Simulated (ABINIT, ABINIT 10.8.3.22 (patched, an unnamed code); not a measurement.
# A GW chain in ABINIT: MgO (Fm-3m)

Wanted: ground state, empty states, screening and self-energy for MgO (Fm-3m).

Program: ABINIT 10.8.3.22 (patched build). Level of theory: PBE and many-body steps on it, plane waves. Results are calculated unless marked as measured.

**What was measured.**

- Gap 7.83 eV: literature experimental gap; bulk crystal (quoted in “Electronic structure of alkaline earth and post-transition metal oxides”, 2009, arxiv:0908.1581).

## (1) The structure

It takes space group Fm-3m (No. 225, cubic). The conventional cell has a = 4.194 Å, b = 4.194 Å, c = 4.194 Å, α = 90.00°, β = 90.00°, γ = 90.00°. Nearest to Mg lie 6 O at 2.10 Å. O has 6 Mg at 2.10 Å nearest. Farther neighbours and most contacts between anions are not listed.

The cell and positions are those that the Materials Project relaxed with its own functionals (PBE, PBE+U or r2SCAN), kept fixed.

## (2) Ground state

This step: ABINIT 10.8.3.22 (patched build); DFT, PBE, plane waves, norm-conserving pseudopotentials.

The ground-state density comes first.

Contents of run.abi:

```
acell 3*1.0 Angstrom
rprim 
  -0.000000000000 2.097001392700 2.097001392700
  2.097001392700 -0.000000000000 2.097001392700
  2.097001392700 2.097001392700 -0.000000000000
ntypat 2
znucl 12 8
natom 2
typat 1 2
xred 
  0.000000000000 0.000000000000 0.000000000000
  0.500000000000 0.500000000000 0.500000000000
pp_dirpath "pseudos"
pseudos "Mg.upf, O.upf"
ecut 38
ngkpt 8 8 8
nshiftk 1
shiftk 0 0 0
kptopt 1
chksymbreak 0
nband 13
occopt 1
tolvrs 1e-10
nstep 60
prtwf 0
optforces 0
optstress 0
indata_prefix "in"
outdata_prefix "out"
tmpdata_prefix "tmp"
```

Launch:

```
$ abinit run.abi > log
```

Numbers of over 12 decimals in the logs are rounded to 6 here.

The log of the run:

```text
.Version 10.8.3.22 of ABINIT. v10.8.2 released Aug 2026.

 Symmetries : space group Fm -3 m (#225); Bravais cF (face-center cubic)
================================================================================
 Values of the parameters that define the memory need of the present run
     intxc =       0    ionmov =       0      iscf =       7    lmnmax =       5
     lnmax =       5     mgfft =      32  mpssoang =       3    mqgrid =    3001
     natom =       2  nloc_mem =       1    nspden =       1   nspinor =       1
    nsppol =       1      nsym =      48    n1xccc =    2501    ntypat =       2
    occopt =       1   xclevel =       2
-    mband =          13        mffmem =           1         mkmem =          29
       mpw =        1410          nfft =       32768          nkpt =          29
================================================================================
  Rough estimation (10% accuracy) of disk space for files :
================================================================================

--------------------------------------------------------------------------------
------------- Echo of variables that govern the present computation ------------
--------------------------------------------------------------------------------
 -outvars: echo values of preprocessed input variables --------
            acell      1.8897261259E+00  1.8897261259E+00  1.8897261259E+00 Bohr

      chksymbreak           0
             ecut      3.80000000E+01 Hartree
-          fftalg         112

              ixc     -101130
              kpt      0.00000000E+00  0.00000000E+00  0.00000000E+00
                       1.25000000E-01  0.00000000E+00  0.00000000E+00
                       2.50000000E-01  0.00000000E+00  0.00000000E+00
                       3.75000000E-01  0.00000000E+00  0.00000000E+00
                       5.00000000E-01  0.00000000E+00  0.00000000E+00
                       1.25000000E-01  1.25000000E-01  0.00000000E+00
                       2.50000000E-01  1.25000000E-01  0.00000000E+00
                       3.75000000E-01  1.25000000E-01  0.00000000E+00
                       5.00000000E-01  1.25000000E-01  0.00000000E+00
   [... 18 further rows ...]
                      -3.75000000E-01  5.00000000E-01  1.25000000E-01
                      -2.50000000E-01  5.00000000E-01  2.50000000E-01
         kptrlatt        8    0    0      0    8    0      0    0    8
          kptrlen      4.48334925E+01
P           mkmem          29
            natom           2
            nband          13
            ngfft          32      32      32
             nkpt          29
            nstep          60
             nsym          48
           ntypat           2
              occ      2.000000  2.000000  2.000000  2.000000  2.000000  2.000000
                       2.000000  2.000000  0.000000  0.000000  0.000000  0.000000
                       0.000000
        optforces           0
        optstress           0
            prtwf           0
            rprim     -0.0000000000E+00  2.0970013927E+00  2.0970013927E+00
[...]
spgroup         225

           tolvrs      1.00000000E-10

             xred      0.0000000000E+00  0.0000000000E+00  0.0000000000E+00
[...]
znucl       12.00000    8.00000

================================================================================

 chkinp: Checking input parameters for consistency.

================================================================================
== DATASET  1 ==================================================================
-   mpi_nproc: 1, omp_nthreads: -1 (-1 if OMP is not activated)

--- !DatasetInfo
iteration_state: {dtset: 1, }
dimensions: {natom: 2, nkpt: 29, mband: 13, nsppol: 1, nspinor: 1, nspden: 1, mpw: 1410, }
cutoff_energies: {ecut:  38.0, pawecutdg:  -1.0, }
electrons: {nelect:   1.60000000E+01, charge:   0.00000000E+00, occopt:   1.00000000E+00, tsmear:   1.00000000E-02, }

 Real(R)+Recip(G) space primitive vectors, cartesian coordinates (Bohr,Bohr^-1):
 R(1)=  0.0000000  3.9627583  3.9627583  G(1)= -0.1261747  0.1261747  0.1261747
 R(2)=  3.9627583  0.0000000  3.9627583  G(2)=  0.1261747 -0.1261747  0.1261747
 R(3)=  3.9627583  3.9627583  0.0000000  G(3)=  0.1261747  0.1261747 -0.1261747
 Unit cell volume ucvol=  1.2445798E+02 bohr^3
 Angles (23,13,12)=  6.00000000E+01  6.00000000E+01  6.00000000E+01 degrees

 getcut: wavevector=  0.0000  0.0000  0.0000  ngfft=  32  32  32
         ecut(hartree)=     38.000   => boxcut(ratio)=   2.05769

--- Pseudopotential description ------------------------------------------------
- Mg Generated using ONCVPSP code by D. R. Hamann
- 12.00000  10.00000  171031                  znucl, zion, pspdat
12 -101130 1 -1 1510                          pspcod,pspxc,lmax,lloc,mmax
     nproj     2     2     0
  pspatm : epsatm=    9.22893308
         --- l  ekb(1:nproj) -->
[...]
pspatm: atomic psp has been read  and splines computed

- O Generated using ONCVPSP code by D. R. Hamann
-  8.00000   6.00000  171031                  znucl, zion, pspdat
12 -101130 2 -1 936                           pspcod,pspxc,lmax,lloc,mmax
     nproj     2     2     1
  pspatm : epsatm=    6.19545534
         --- l  ekb(1:nproj) -->
[...]
1   -4.717130   -1.149271
             2   -1.331955
 pspatm: atomic psp has been read  and splines computed

   2.46790215E+02                                ecore*ucvol(ha*bohr**3)
--------------------------------------------------------------------------------

_setup2: Arith. and geom. avg. npw (full set) are    1393.920    1393.901

================================================================================

--- !BeginCycle
iteration_state: {dtset: 1, }
solver: {iscf: 7, nstep: 60, nline: 4, wfoptalg: 0, }
tolerances: {tolvrs: 1.00E-10, }

     iter   Etot(hartree)      deltaE(h)  residm     vres2
 ETOT  1  -75.935065408622    -7.594E+01 9.238E-02 3.759E+02
 ETOT  2  -75.948061304470    -1.300E-02 1.782E-03 3.414E+02
 ETOT  3  -76.049589092534    -1.015E-01 3.706E-03 3.355E+00
 ETOT  4  -76.050443848705    -8.548E-04 6.433E-04 6.727E-03
 ETOT  5  -76.050444348283    -4.996E-07 3.028E-04 2.929E-04
 ETOT  6  -76.050444431524    -8.324E-08 1.825E-04 1.734E-05
 ETOT  7  -76.050444434782    -3.258E-09 9.311E-05 2.500E-07
 ETOT  8  -76.050444434798    -1.646E-11 6.468E-05 1.722E-08
 ETOT  9  -76.050444434803    -4.434E-12 3.138E-05 4.688E-11

 At SCF step    9       vres2   =  4.69E-11 < tolvrs=  1.00E-10 =>converged.

--- !ResultsGS
iteration_state: {dtset: 1, }
comment   : Summary of ground state results
lattice_vectors:
- [ -0.0000000,   3.9627583,   3.9627583, ]
- [  3.9627583,  -0.0000000,   3.9627583, ]
- [  3.9627583,   3.9627583,  -0.0000000, ]
lattice_lengths: [   5.60419,    5.60419,    5.60419, ]
lattice_angles: [ 60.000,  60.000,  60.000, ] # degrees, (23, 13, 12)
lattice_volume:   1.2445798E+02
convergence: {deltae: -4.434E-12, res2:  4.688E-11, residm:  3.138E-05, diffor:  0.000E+00, }
etotal    :  -7.60504444E+01
entropy   :   0.00000000E+00
fermie    :   1.77897150E-01
cartesian_stress_tensor: null
pressure_GPa: null
xred      :
- [  0.0000E+00,   0.0000E+00,   0.0000E+00, Mg]
- [  5.0000E-01,   5.0000E-01,   5.0000E-01,  O]
cartesian_forces: null
force_length_stats: {min: null, max: null, mean: null, }

 Integrated electronic density in atomic spheres:
 ------------------------------------------------
 Atom  Sphere_radius  Integrated_density
    1        2.00000          8.40527242
    2        2.00000          6.31969377
================================================================================

 ----iterations are completed or convergence reached----

 Mean square residual over all n,k,spin=   88.198E-09; max=  31.375E-06
 reduced coordinates (array xred) for    2 atoms
       0.000000000000      0.000000000000      0.000000000000
       0.500000000000      0.500000000000      0.500000000000
 rms dE/dt=  0.0000E+00; max dE/dt=  0.0000E+00; dE/dt below (all hartree)
    1       0.000000000000      0.000000000000      0.000000000000
    2       0.000000000000      0.000000000000      0.000000000000

 cartesian coordinates (angstrom) at end:
    1      0.000000     0.000000     0.000000
    2      2.097001     2.097001     2.097001
 length scales=  1.889726125908  1.889726125908  1.889726125908 bohr
              =  1.000000000000  1.000000000000  1.000000000000 angstroms
 prteigrs : about to open file out_EIG
 Fermi (or HOMO) energy (hartree) =   0.17790   Average Vxc (hartree)=  -0.42142
 Eigenvalues (hartree) for nkpt=  29  k points:
 kpt#   1, nband= 13, wtk=  0.00195, kpt=  0.0000  0.0000  0.0000 (reduced coord)
  -2.47971   -1.25783   -1.25783   -1.25783   -0.45613    0.17790    0.17790    0.17790
   0.35778    0.76721    0.76721    0.76721    0.90692
 prteigrs : prtvol=0 or 1, do not print more k-points.

--- !EnergyTerms
iteration_state     : {dtset: 1, }
comment             : Components of total free energy in Hartree
kinetic             :  4.53474650730918E+01
hartree             :  2.06541409295740E+01
xc                  : -1.22547802114031E+01
Ewald energy        : -4.75873828125848E+01
psp_core            :  1.98291994737388E+00
local_psp           : -6.34768462250480E+01
non_local_psp       : -2.07159611358062E+01
total_energy        : -7.60504444348025E+01
total_energy_eV     : -2.06943801769393E+03
band_energy         : -1.27012741502432E+01

== END DATASET(S) ==============================================================
================================================================================

 -outvars: echo values of variables after computation  --------
           etotal     -7.6050444435E+01
            nband          13
             nkpt          29
          spgroup         225
 [... the other variables as echoed above ...]

 Calculation completed.
```

Elapsed: 13 s, on 1 MPI rank of Arm Neoverse V1, shared host; peak memory 0.07 GiB.

Numbers from this step:

```
total energy               : -2069.4380 eV
gap                        : 4.895 eV
k of the valence top       : 0, 0, 0
k of the conduction bottom : 0, 0, 0
least direct gap           : 4.895 eV
```

The gap is direct, at Γ.

(Continued in part 2 of 3.)

[Paths, hosts, dates, memory and timing lines, banners, echoed tables and standing remarks are left out of the program output.]

[Logs are printed without paths, hosts, clocks, repeated set-up lines and the standing remarks that a program may print on its own settings, such as how far it seeks lower states.]

[Runs of the session that timed out or met a known fault of the program may be left out.]

[Hosts, paths, dates, database ids (printed as entryN), source tags and the programs' standing remarks are cut or masked in the printed files.]

[G0W0 gaps are taken among the corrected bands and points alone; a level outside them can change the order at an edge.]

[Where the unnamed code stands beside ABINIT at settings called matched, ABINIT's density can come from a denser mesh and the files from another edition; pairs whose starting gaps differed by over 0.03 eV were left out, so agreement reads better than it is.]
